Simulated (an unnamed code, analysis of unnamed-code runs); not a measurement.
# monolayer CdCl2 with V_Cl

We look for the structure, spin, formation energy and gap states of neutral V_Cl in monolayer CdCl2. Model: a cell of 27 host atoms with 1 Cl taken out.

Method: plane-wave PAW DFT, PBE; supercells relaxed in a periodic cell with vacuum, the primitive cell and the final single points with the Coulomb interaction cut along the normal, in the unnamed code.

Most raw output is cut from this account.

The database entry behind the starting cell has ideal inner coordinates that were not refined, so it need not match the best structure at ambient conditions.

**1. Starting point**

The cell holds 26 atoms: 9 Cd and 17 Cl. Cell: a = 11.719 Å, b = 11.719 Å, c = 33.000 Å, α = 90.0°, β = 90.0°, γ = 120.0°. It derives from CdCl2 (CdCl2 monolayer (from R-3m)), repeated 3×3×1. Vacuum lies along c. Nearest the centre at fractional (0.444, 0.556, 0.543): Cd15 at 2.67 Å, Cd4 at 2.67 Å, Cd13 at 2.67 Å, Cl8 at 3.65 Å, Cl16 at 3.65 Å, Cl5 at 3.65 Å, Cl17 at 3.91 Å, Cl6 at 3.91 Å.

As a file:

```xyz
26
Lattice="11.7192 0.0000 0.0000 -5.8596 10.1491 0.0000 0.0000 0.0000 33.0000" Properties=species:S:1:pos:R:3
Cd    1.9532    1.1277   16.5000
Cl    3.9064    0.0000   15.0646
Cl    0.0000    2.2554   17.9354
Cd    0.0000    4.5107   16.5000
Cl    1.9532    3.3830   15.0646
Cl   -1.9532    5.6384   17.9354
Cd   -1.9532    7.8938   16.5000
Cl    0.0000    6.7661   15.0646
Cl   -3.9064    9.0215   17.9354
Cd    5.8596    1.1277   16.5000
Cl    7.8128    0.0000   15.0646
Cl    3.9064    2.2554   17.9354
Cd    3.9064    4.5107   16.5000
Cl    5.8596    3.3830   15.0646
Cd    1.9532    7.8938   16.5000
Cl    3.9064    6.7661   15.0646
Cl    0.0000    9.0215   17.9354
Cd    9.7660    1.1277   16.5000
Cl   11.7192    0.0000   15.0646
Cl    7.8128    2.2554   17.9354
Cd    7.8128    4.5107   16.5000
Cl    9.7660    3.3830   15.0646
Cl    5.8596    5.6384   17.9354
Cd    5.8596    7.8938   16.5000
Cl    7.8128    6.7661   15.0646
Cl    3.9064    9.0215   17.9354
```

The cell's shortest repeat is 11.7 Å.

**2. The perfect sheet**

One layer is cut from the bulk crystal and relaxed, atoms and in-plane cell, with the Coulomb interaction cut along the normal so that the layer doesn't feel its images.

The input, cell/input.yaml:

```yaml
crystal:
  lattice:
    - [3.85, 0.0, 0.0]
    - [-1.925, 3.334198, 0.0]
    - [0.0, 0.0, 26.91]
  atoms:
    - { symbol: Cd, position: [0.6666667, 0.3333333, 0.5] }
    - { symbol: Cl, position: [1.0, 0.0, 0.4459309] }
    - { symbol: Cl, position: [0.3333333, 0.6666667, 0.5540691] }
  periodic: [true, true, false]
basis:
  ecutwfc: 420
  xc_grid: 2
hamiltonian:
  xc: pbe
kpoints:
  mp_grid: { grid: [10, 10, 1] }
scf:
  occupations: { method: fermi_dirac, width: 0.02 }
  max_iter: 80
relax:
  f_tol: 0.005
  max_steps: 60
  cell: {}
output:
  forces: true
checkpoint:
  write: "../cell.run"
  compress: false
  write_wavefunctions: false
  write_every: 100000
```

Command:

```
dft run input.yaml --threads 4 --pin off --max-ram 15073MiB --backend cpu --events-out ev --progress --plain --runs-dir out
```

It took 9.4 s on 4 threads of Arm Neoverse V2, shared host; peak memory 0.64 GiB.

The in-plane vectors went from 3.850 and 3.850 Å, as in the bulk, to 3.906 and 3.906 Å; the layer is 2.87 Å thick between its outer atoms.

**3. Does the sheet stay flat and symmetric?**

The defect-free supercell is relaxed from atoms displaced by 0.08 Å at random. A buckling or a charge-density wave of the sheet itself would otherwise be counted to the defect.

The input, pristine.relax/input.yaml:

```yaml
crystal:
  lattice:
    - [11.7192202679, 0.0, 0.0]
    - [-5.859610134, 10.1491424646, 0.0]
    - [0.0, 0.0, 15.0]
  atoms:
    - { symbol: Cd, position: [0.2222222222, 0.1111111111, 0.5] }
    - { symbol: Cl, position: [0.3333333333, 0.0, 0.4043039992] }
    - { symbol: Cl, position: [0.1111111111, 0.2222222222, 0.5956960008] }
    - { symbol: Cd, position: [0.2222222222, 0.4444444444, 0.5] }
[... 17 atom lines left out ...]
    - { symbol: Cd, position: [0.8888888889, 0.4444444444, 0.5] }
    - { symbol: Cl, position: [1.0, 0.3333333333, 0.4043039992] }
    - { symbol: Cl, position: [0.7777777778, 0.5555555556, 0.5956960008] }
    - { symbol: Cd, position: [0.8888888889, 0.7777777778, 0.5] }
    - { symbol: Cl, position: [1.0, 0.6666666667, 0.4043039992] }
    - { symbol: Cl, position: [0.7777777778, 0.8888888889, 0.5956960008] }
basis:
  ecutwfc: 420
  xc_grid: 2
hamiltonian:
  xc: pbe
kpoints:
  mp_grid: { grid: [1, 1, 1] }
scf:
  occupations: { method: fermi_dirac, width: 0.01 }
  max_iter: 80
output:
  forces: true
relax:
  f_tol: 0.015
  max_steps: 100
  random_displacement: { amplitude: 0.08, seed: 5891 }
```

The job ended after 19 s (4 threads; peak memory 1.4 GiB).

At the zone centre alone the symmetric supercell lies within 13 meV an atom of the primitive cell's dense mesh.

It returns to the energy of the symmetric cell, so the symmetric sheet is kept as the host.

**4. Band edges against the vacuum level**

With the interaction cut along the normal, the potential far from the sheet is the zero of energy, so band edges and defect states of different cells share one scale, as long as a cell has no dipole along the normal.

The input, host/input.yaml:

```yaml
crystal:
  lattice:
    - [3.906406756, 0.0, 0.0]
    - [-1.953203378, 3.3830474882, 0.0]
    - [0.0, 0.0, 33.0]
  atoms:
    - { symbol: Cd, position: [0.6666666667, 0.3333333333, 0.5] }
    - { symbol: Cl, position: [1.0, 0.0, 0.4565018178] }
    - { symbol: Cl, position: [0.3333333333, 0.6666666667, 0.5434981822] }
  periodic: [true, true, false]
basis:
  ecutwfc: 420
  xc_grid: 2
hamiltonian:
  xc: pbe
kpoints:
  mp_grid: { grid: [3, 3, 1] }
  band_path: { path: [VBM, CBM], npoints: 1 }
scf:
  occupations: { method: fixed }
  max_iter: 80
output:
  forces: true
  eigenvalues: true
  write_potential: true
  volumetric_format: npy
```

Run time: 2.8 s. Hardware: 4 threads; peak memory 0.52 GiB.

The band edges were searched for over the zone, on the density of this mesh. The valence top lies 8.03 eV and the conduction bottom 4.14 eV below the vacuum level: a gap of 3.89 eV.

**5. Relaxing the neutral defect**

Atoms start from random displacements, so no symmetry is imposed. The relaxation runs in a plain periodic cell, 17 Å high against 33 Å with the cut-off, with 14 Å between the perfect sheet and its image; that is cheaper, but a defect with a dipole feels the field of its images there. The electron count is odd, and the moment is held at 1 μB.

The input, q0_M1.relax/input.yaml:

```yaml
crystal:
  lattice:
    - [11.71922027, 0.0, 0.0]
    - [-5.85961013, 10.14914246, 0.0]
    - [0.0, 0.0, 17.0]
  atoms:
    - { symbol: Cd, position: [0.22222222, 0.11111111, 0.5] }
    - { symbol: Cl, position: [0.33333333, 0.0, 0.41556235] }
    - { symbol: Cl, position: [0.11111111, 0.22222222, 0.58443765] }
    - { symbol: Cd, position: [0.22222222, 0.44444444, 0.5] }
    - { symbol: Cl, position: [0.33333333, 0.33333333, 0.41556235] }
    - { symbol: Cl, position: [0.11111111, 0.55555556, 0.58443765] }
    - { symbol: Cd, position: [0.22222222, 0.77777778, 0.5] }
    - { symbol: Cl, position: [0.33333333, 0.66666667, 0.41556235] }
[... 14 atom lines left out ...]
    - { symbol: Cl, position: [0.77777778, 0.55555556, 0.58443765] }
    - { symbol: Cd, position: [0.88888889, 0.77777778, 0.5] }
    - { symbol: Cl, position: [1.0, 0.66666667, 0.41556235] }
    - { symbol: Cl, position: [0.77777778, 0.88888889, 0.58443765] }
basis:
  ecutwfc: 420
  xc_grid: 2
hamiltonian:
  xc: pbe
kpoints:
  mp_grid: { grid: [1, 1, 1] }
magnetization:
  spin_polarized: true
  initial_magnetization: 1
  spin_locking: { lock_magnetization: hard }
scf:
  occupations: { method: fixed }
  max_iter: 80
output:
  forces: true
relax:
  f_tol: 0.02
  max_steps: 80
  random_displacement: { amplitude: 0.08, seed: 5841 }
```

Wall time 2.7 min (4 threads); peak memory 2.3 GiB; 10 min of CPU time.

In the next tables energies count from the displaced start, and moves from the positions in the input.

Relaxation path:

| step | energy less that of the first step (eV) | largest force component (eV/Å) |
| --- | --- | --- |
| 1 | 0.0000 | 0.6171 |
| 2 | -0.2445 | 0.2147 |
| 3 | -0.3425 | 0.0374 |
| 4 | -0.3449 | 0.0159 |
| 5 | -0.3455 | 0.0122 |
| 6 | -0.3461 | 0.0090 |
| 7 | -0.3465 | 0.0101 |
| 8 | -0.3472 | 0.0206 |
| 9 | -0.3491 | 0.0212 |
| 10 | -0.3448 | 0.0495 |
| 11 | -0.3500 | 0.0316 |
| 12 | -0.3512 | 0.0171 |
| 13 | -0.3512 | 0.0171 |

Relaxation step 10 was tried and not accepted.

The atoms that moved most (Å, from the sites as typed, ahead of the random displacement, the mean shift of all atoms taken out):

| atom | dx | dy | dz | length |
| --- | --- | --- | --- | --- |
| Cd4 | -0.066 | -0.094 | -0.208 | 0.238 |
| Cd13 | -0.149 | 0.116 | 0.104 | 0.216 |
| Cd15 | 0.073 | 0.024 | -0.148 | 0.167 |
| Cl16 | 0.086 | 0.089 | -0.096 | 0.157 |
| Cl22 | -0.117 | -0.050 | -0.054 | 0.138 |
| Cl14 | -0.073 | 0.037 | 0.105 | 0.132 |
| Cl6 | 0.096 | -0.051 | -0.045 | 0.117 |
| Cl17 | 0.084 | -0.074 | -0.030 | 0.116 |

Final coordinates:

```xyz
26
Lattice="11.7192 0.0000 0.0000 -5.8596 10.1491 0.0000 0.0000 0.0000 17.0000" Properties=species:S:1:pos:R:3
Cd    1.9726    1.1120    8.5251
Cl    3.9354   -0.0348    7.1029
Cl   -0.0034    2.3043    9.9212
Cd   -0.0644    4.4106    8.2957
Cl    1.9163    3.3129    7.0069
Cl   -1.8556    5.5812    9.8938
Cd   -1.9189    7.8735    8.5387
Cl    0.0641    6.7169    7.0476
Cl   -3.8777    9.0105    9.9682
Cd    5.8370    1.1472    8.5611
Cl    7.7945    0.0600    7.0546
Cl    3.8655    2.2299    9.9928
Cd    3.7598    4.6208    8.6080
Cl    5.7891    3.4135    7.1728
Cd    2.0283    7.9119    8.3553
Cl    3.9946    6.8491    6.9726
Cl    0.0857    8.9408    9.9087
Cd    9.7552    1.1114    8.5390
Cl   11.7295    0.0077    7.1040
Cl    7.8142    2.2467    9.9827
Cd    7.7647    4.5100    8.5492
Cl    9.6511    3.3272    7.0143
Cl    5.8792    5.6936    9.9982
Cd    5.8989    7.8916    8.5132
Cl    7.8670    6.7573    7.0945
Cl    3.8892    8.9836    9.9396
```

The atoms nearest to the centre after the run:

| atom | distance (Å) |
| --- | --- |
| Cd13 | 2.462 |
| Cd15 | 2.770 |
| Cd4 | 2.875 |
| Cl8 | 3.615 |
| Cl5 | 3.740 |
| Cl17 | 3.794 |
| Cl16 | 3.796 |
| Cl6 | 3.809 |
| Cl26 | 3.865 |
| Cl3 | 3.866 |

With the common shift of the atoms taken out, the largest displacement is 0.24 Å, and the sheet with its defect is 0.15 Å thicker than the perfect one.

**6. Energies and states on the vacuum scale**

Single points with the cut-off give energies without the images along the normal, and levels against the vacuum; the images in the plane remain.

The cell differs from the one that the last finished run ended in (c 17.000 → 33.000 Å).

The input, q0_M1.point.pbe/input.yaml:

```yaml
crystal:
  lattice:
    - [11.71922027, 0.0, 0.0]
    - [-5.85961013, 10.14914246, 0.0]
    - [0.0, 0.0, 33.0]
  atoms:
    - { symbol: Cd, position: [0.22310442, 0.10956728, 0.50076062] }
    - { symbol: Cl, position: [0.33409314, -0.00342845, 0.45766399] }
[... 1 atom line left out ...]
    - { symbol: Cd, position: [0.21179484, 0.43457646, 0.49380796] }
    - { symbol: Cl, position: [0.32672591, 0.32642186, 0.45475401] }
[... 2 atom lines left out ...]
    - { symbol: Cl, position: [0.3363752, 0.6618185, 0.45598818] }
[... 4 atom lines left out ...]
    - { symbol: Cd, position: [0.5484661, 0.45529216, 0.5032737] }
[... 1 atom line left out ...]
    - { symbol: Cd, position: [0.5628552, 0.77956082, 0.49561475] }
[... 1 atom line left out ...]
    - { symbol: Cl, position: [0.4477886, 0.88094536, 0.54268751] }
[... 8 atom lines left out ...]
    - { symbol: Cl, position: [0.77444626, 0.8851581, 0.5436246] }
  periodic: [true, true, false]
basis:
  ecutwfc: 420
  xc_grid: 2
hamiltonian:
  xc: pbe
kpoints:
  mp_grid: { grid: [1, 1, 1] }
magnetization:
  spin_polarized: true
  initial_magnetization: 1
  spin_locking: { lock_magnetization: hard }
scf:
  occupations: { method: fixed }
  max_iter: 80
output:
  forces: true
  eigenvalues: true
  eigenstates: { localisation: true }
  populations: true
  band_densities: [{ bands: [v1, v1] }, { bands: [c1, c1] }]
  write_density: true
  write_potential: true
  volumetric_format: npy
checkpoint:
  write: "../q0_M1.point.pbe.run"
  compress: false
  write_wavefunctions: false
  write_every: 100000
```

Run time: 57 s. Hardware: 4 threads; peak memory 4.4 GiB.

With the cut-off the largest force on the relaxed structure is 0.021 eV/Å, so the structure stays at rest.

States next to the filling edge at the first k-point, on the run's own zero (eigenstates.tsv). The participation number counts the atoms that a state is spread over, of 26; bands count from 0.

| spin | band | energy (eV) | occupation | participation | largest share on | share |
| --- | --- | --- | --- | --- | --- | --- |
| down | 143 | -8.049 | 1.00 | 11.5 | Cl5 | 0.15 |
| down | 144 | -8.043 | 1.00 | 14.5 | Cl16 | 0.15 |
| down | 145 | -8.034 | 1.00 | 13.6 | Cl25 | 0.13 |
| down | 146 | -8.013 | 1.00 | 11.5 | Cl20 | 0.15 |
| down | 147 | -7.995 | 1.00 | 8.6 | Cl14 | 0.18 |
| down | 148 | -7.977 | 1.00 | 8.8 | Cl19 | 0.17 |
| down | 149 | -4.811 | 0.00 | 8.6 | Cd13 | 0.27 |
| down | 150 | -3.688 | 0.00 | 14.6 | Cd13 | 0.20 |
| down | 151 | -3.453 | 0.00 | 7.6 | Cd15 | 0.31 |
| down | 152 | -3.377 | 0.00 | 5.7 | Cd4 | 0.38 |
| down | 153 | -3.136 | 0.00 | 8.2 | Cd18 | 0.24 |
| up | 144 | -8.058 | 1.00 | 13.6 | Cl16 | 0.16 |
| up | 145 | -8.043 | 1.00 | 13.2 | Cl25 | 0.13 |
| up | 146 | -8.019 | 1.00 | 10.8 | Cl19 | 0.17 |
| up | 147 | -8.002 | 1.00 | 11.1 | Cl17 | 0.12 |
| up | 148 | -7.994 | 1.00 | 11.9 | Cl12 | 0.16 |
| up | 149 | -5.207 | 1.00 | 6.5 | Cd13 | 0.33 |
| up | 150 | -3.821 | 0.00 | 16.1 | Cd13 | 0.18 |
| up | 151 | -3.574 | 0.00 | 7.9 | Cd15 | 0.31 |
| up | 152 | -3.471 | 0.00 | 5.7 | Cd4 | 0.38 |
| up | 153 | -3.144 | 0.00 | 8.5 | Cd18 | 0.23 |
| up | 154 | -3.094 | 0.00 | 9.2 | Cd21 | 0.24 |

Under PBE at the zone centre alone, the highest filled state is spin up, spread over 6 of 26 atoms, and the lowest empty one, 0.40 eV above it, is spin down, spread over 9 of 26 atoms.

Löwdin populations of the atoms near the centre, and their excess over far atoms of the same element, which can also hold differences between inequivalent host sites (the log counts sites from 0):

| atom | distance from the centre (Å) | electrons | excess |
| --- | --- | --- | --- |
| Cd13 | 2.46 | 18.957 | 0.296 |
| Cd15 | 2.77 | 18.759 | 0.098 |
| Cd4 | 2.88 | 18.726 | 0.065 |
| Cl8 | 3.62 | 7.573 | -0.017 |
| Cl5 | 3.74 | 7.572 | -0.018 |
| Cl17 | 3.79 | 7.584 | -0.006 |
| Cl16 | 3.80 | 7.572 | -0.018 |
| Cl6 | 3.81 | 7.582 | -0.008 |

The largest moments in the atoms' spheres: Cd13 0.13, Cl16 0.07, Cl5 0.06, Cd15 0.03, Cl8 0.03, Cl23 0.03 μB.

Spin density in the ca plane at fractional y = 0.556, through the centre, with atoms of Cl within 0.45 Å of it.

Ten even steps from '0' (-0.06 × 1e-2 e/Å³) to '9' (4.56 × 1e-2 e/Å³), each cell a mean:
```
00000000000000000000000000000000000000000000
00000000000000000000000000000000000000000000
00000000000000000000000100000000000000000000
00000000000000000000000110000000000000000000
00000000000000000000010110000000000000000000
00000000000000000000253100000000000000000000
00000000000000000000023100000000000000000000
00000000000000000011000000000000000000000000
00000000000000000134431000000000000000000000
00000000000000000367863100000000000000000000
00000000000000001489974210000000000000000000
00000000000000002589974210000000000000000000
00000000000000002467753210000000000000000000
00000000000000001245432100000000000000000000
00000000000000000123321100000000000000000000
00000000000000000012211000000000000000000000
00000000000000000011110000000000000000000000
00000000000000000000000000000000000000000000
00000000000000000000000000000000000000000000
00000000000000000000000000000000000000000000
00000000000000000000110000000000000000000000
00000000000000000000000000000000000000000000
00000000000000000000000000000000000000000000
00000000000000000000000000000000000000000000
```
Columns run along c (16.0 Å, from fractional 0.30 to 0.79 of the cell), rows up along a (11.7 Å). Atoms in or near the plane, at fractional coordinates: Cl at (0.54, 0.12), Cl at (0.55, 0.78).

Valence density in the ca plane at fractional y = 0.556, through the centre, with atoms of Cl within 0.45 Å of it. It is the smooth field of the valence electrons, not physical close to the nuclei.

Ten steps, logarithmic in the rise over the least value, from '0' (0.0 e/Å³) to '9' (1.6 e/Å³), each cell a mean:
```
00000000001245666555433211000000000000000000
00000000001245666666543221000000000000000000
00000000000134555555556543100000000000000000
00000000000012233345689875310000000000000000
00000000000001111236899997420000000000000000
00000000000001111236898997420000000000000000
00000000000112222235789986310000000000000000
00000000000134444444566653200000000000000000
00000000001245555566543321000000000000000000
00000000001245555677643110000000000000000000
00000000000133444566542100000000000000000000
00000000000012223344332100000000000000000000
00000000000001112233221100000000000000000000
00000000000001112222211000000000000000000000
00000000000112333222211000000000000000000000
00000000000234555433211000000000000000000000
00000000001246666554321100000000000000000000
00000000001246666654433221000000000000000000
00000000000234555544566543100000000000000000
00000000000112333345799975310000000000000000
00000000000001112246998996410000000000000000
00000000000001111246999996310000000000000000
00000000000012233345789875210000000000000000
00000000000134454444556542100000000000000000
```
Columns run along c (16.0 Å, from fractional 0.30 to 0.79 of the cell), rows up along a (11.7 Å). Atoms in or near the plane, at fractional coordinates: Cl at (0.54, 0.12), Cl at (0.55, 0.78).

Electrostatic potential energy in the ca plane at fractional y = 0.556, through the centre, with atoms of Cl within 0.45 Å of it. With pseudopotentials it is smooth inside the atoms' cores, unlike the true potential.

Values in eV, 13 rows by 16 columns, each cell a mean:
```
  0   0   0   0  -1  -5  -8  -6  -2   0   0   0   0   0   0   0
  0   0   0   0  -1  -3  -5  -6  -6  -1   0   0   0   0   0   0
  0   0   0   0   0  -1  -2  -9 -12  -4   0   0   0   0   0   0
  0   0   0   0   0  -1  -3  -7 -11  -3   0   0   0   0   0   0
  0   0   0   0  -1  -3  -7  -6  -2  -1   0   0   0   0   0   0
  0   0   0   0  -1  -3  -9  -8  -2  -1   0   0   0   0   0   0
  0   0   0   0   0  -2  -3  -3  -1  -1   0   0   0   0   0   0
  0   0   0   0  -1  -1  -2  -2  -1  -1   0   0   0   0   0   0
  0   0   0   0  -1  -4  -5  -3  -1  -1   0   0   0   0   0   0
  0   0   0   0  -2  -6  -7  -4  -2   0   0   0   0   0   0   0
  0   0   0   0  -1  -2  -4  -8  -9  -1   0   0   0   0   0   0
  0   0   0   0   0  -1  -2 -11 -12  -3   0   0   0   0   0   0
  0   0   0   0  -1  -2  -4  -6  -6  -1   0   0   0   0   0   0
```
Columns run along c (16.0 Å, from fractional 0.30 to 0.79 of the cell; values clipped at the 3rd and 97th percentile), rows up along a (11.7 Å). Atoms in or near the plane, at fractional coordinates: Cl at (0.54, 0.12), Cl at (0.55, 0.78).

Formation energy from total energies, with Cl (Cl2 molecule) as references:

| total moment (μB) | formation energy (eV) |
| --- | --- |
| 1 | 3.09 |

At the limits that the elements set: 1.40 eV (Cd-rich) and 3.09 eV (Cl-rich); other compounds of these elements are not counted.

Levels in the gap that spread over about a quarter of the atoms at most (wider ones, and those within about 0.1 eV of an edge, are left out):

| spin | occupation | above the perfect sheet's valence top (eV) | atoms it spreads over |
| --- | --- | --- | --- |
| up | 1.00 | 2.82 | 6.5 |

**7. Summary of results**

```json
{
 "valence top of the perfect sheet below vacuum": "8.03 eV",
 "gap of the perfect sheet (PBE)": "3.89 eV",
 "largest displacement, common shift taken out": "0.24 Å",
 "atoms nearest to the centre": "Cd 2.46, Cd 2.77, Cd 2.88, Cl 3.62, Cl 3.74, Cl 3.79, Cl 3.80, Cl 3.81 Å",
 "formation energy, elements as references (PBE)": "3.09 eV",
 "moment of the lowest state among those obtained": "1 μB",
 "levels over 0.1 eV inside the gap, on about a quarter of the atoms or fewer": "1",
 "further levels over 0.1 eV inside the gap, spread wider": "1"
}
```

**Reading.** Under PBE the neutral defect costs 3.09 eV against the perfect sheet and the elements' reference phases, with the moment held at 1 μB, the only one obtained. 1 localised Kohn–Sham level lies inside the gap, counting those on about a quarter of the atoms or fewer and clear of the band edges; the highest filled one is 2.82 eV above the valence top. 1 more level lies inside the gap, spread over more atoms. What this leaves open: the images lie 11.7 Å apart in the plane; semilocal functionals make the gap too small and spread bound carriers; Kohn–Sham levels are not transition levels, and excitons, strong in sheets, are left out; the binding of the gas molecule that sets a chemical potential is uncorrected; a free-standing sheet, no substrate.

[Logs are printed without paths, hosts, clocks, repeated set-up lines and the standing remarks that a program may print on its own settings, such as how far it seeks lower states.]

[Hosts, paths, dates, database ids (printed as entryN), source tags and the programs' standing remarks are cut or masked in the printed files.]

[Maps of the electrostatic potential energy from the unnamed code leave out the sawtooth potential of an applied field or a dipole correction, so their vacuum need not be flat.]
